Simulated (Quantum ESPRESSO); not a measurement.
### TePb (Fm-3m): from the cell to the phonon bands

The structure is cubic, space group Fm-3m (No. 225). The conventional cell has a = 6.373 Å, b = 6.373 Å, c = 6.373 Å, α = 90.00°, β = 90.00°, γ = 90.00°. Nearest to Te lie 6 Pb at 3.19 Å. Nearest to Pb lie 6 Te at 3.19 Å. Farther neighbours and most contacts between anions are not listed.

```
Te Pb
1.0
    -3.18659    0.00000    3.18659
     0.00000    3.18659    3.18659
    -3.18659    3.18659    0.00000
Te Pb
1 1
Direct
  0.50000 0.50000 0.50000
  0.00000 0.00000 0.00000
```

* method: DFT LDA, scalar-relativistic, plane waves, GBRV ultrasoft pseudopotentials
* program: Quantum ESPRESSO 7.5
* settings of one run: cutoff 40 Ry, 8×8×8 k-mesh, fixed occupations, response threshold 1.00e-18, field response on, 4×4×4 q-mesh
* notes: The field response is not converged in its k mesh. ε∞, the Born charges and what follows from them are probably not converged in the k mesh. These are harmonic frequencies at zero temperature: anharmonic shifts and linewidths and thermal expansion are left out. Spin-orbit coupling is left out, which can matter for the heavy elements here.
* space group after relaxation: Fm-3m
* volume per atom: 32.4 Å³
* gap on the k-mesh: 0.530 eV
* highest optical zone-centre mode (no LO-TO term): 42.9 cm⁻¹
* highest mode moved by the LO-TO term (probably not converged in the k mesh): 105.8 cm⁻¹
* mean high-frequency dielectric constant (probably not converged in the k mesh): 36.7
* largest Born charge in size (third of the trace) (probably not converged in the k mesh): 6.00 e
* mean static dielectric constant (probably not converged in the k mesh): 222.7
* q mesh: 4×4×4
* lowest mode on the q mesh (acoustic ones at the zone centre apart): 22.3 cm⁻¹
* zero-point energy per atom: 13.4 meV
* heat capacity at 300 K: 24.7 J/(mol atoms K)
* vibrational entropy at 300 K: 53.7 J/(mol atoms K)
* imaginary modes on the q mesh: none

TePb (Fm-3m) is dynamically stable on the 4×4×4 mesh; its spectrum reaches 122 cm⁻¹. At the LDA level the optical modes of TePb (Fm-3m) at the zone centre (no LO-TO term) lie at 43 cm⁻¹.

Wall times in the study that this comes from, which may hold more runs than are used here (LDA, TePb, 2 atoms), on shared hosts:

| program | run | k-mesh | cutoff | q-mesh | hardware | runs | wall time |
| --- | --- | --- | --- | --- | --- | --- | --- |
| Quantum ESPRESSO's pw.x | SCF | 6×6×6 | 40 Ry | – | 4 MPI ranks of Arm Neoverse V1 | 1 | 3.4 s |
| Quantum ESPRESSO's pw.x | cell relaxation | 8×8×8 | 48 Ry | – | 4 MPI ranks of Arm Neoverse V1 | 1 | 50 s |
| Quantum ESPRESSO's pw.x | SCF | 8×8×8 | 40 Ry | – | 4 MPI ranks of Arm Neoverse V1 | 1 | 9.3 s |
| Quantum ESPRESSO's ph.x | phonons by linear response | 8×8×8 | 40 Ry | 4×4×4 | 4 MPI ranks of Arm Neoverse V1 | 1 | 49 min |
| Quantum ESPRESSO's q2r.x | real-space force constants | 8×8×8 | 40 Ry | 4×4×4 | 1 thread of Arm Neoverse V1 | 1 | 0.46 s |
| Quantum ESPRESSO's matdyn.x | phonon dispersion | 8×8×8 | 40 Ry | 4×4×4 | 1 thread of Arm Neoverse V1 | 2 | 0.46 to 0.47 s each |
| Quantum ESPRESSO's matdyn.x | phonon density of states | 8×8×8 | 40 Ry | 4×4×4 | 1 thread of Arm Neoverse V1 | 1 | 2.2 s |
| Quantum ESPRESSO's dynmat.x | zone-centre modes, IR and Raman | 8×8×8 | 40 Ry | – | 1 thread of Arm Neoverse V1 | 2 | 0.45 s each |
| Quantum ESPRESSO's dynmat.x | zone-centre modes, IR and Raman (altered settings) | 8×8×8 | 40 Ry | – | 1 thread of Arm Neoverse V1 | 1 | 0.45 s |

Each time is that of one step. Some steps read the files of earlier runs, which need not all be listed here.

[Host names and launcher messages were left out of these logs when they were recorded.]

[Logs are printed without paths, hosts, clocks, repeated set-up lines and the standing remarks that a program may print on its own settings, such as how far it seeks lower states.]

[Hosts, paths, dates, database ids (printed as entryN), source tags and the programs' standing remarks are cut or masked in the printed files.]
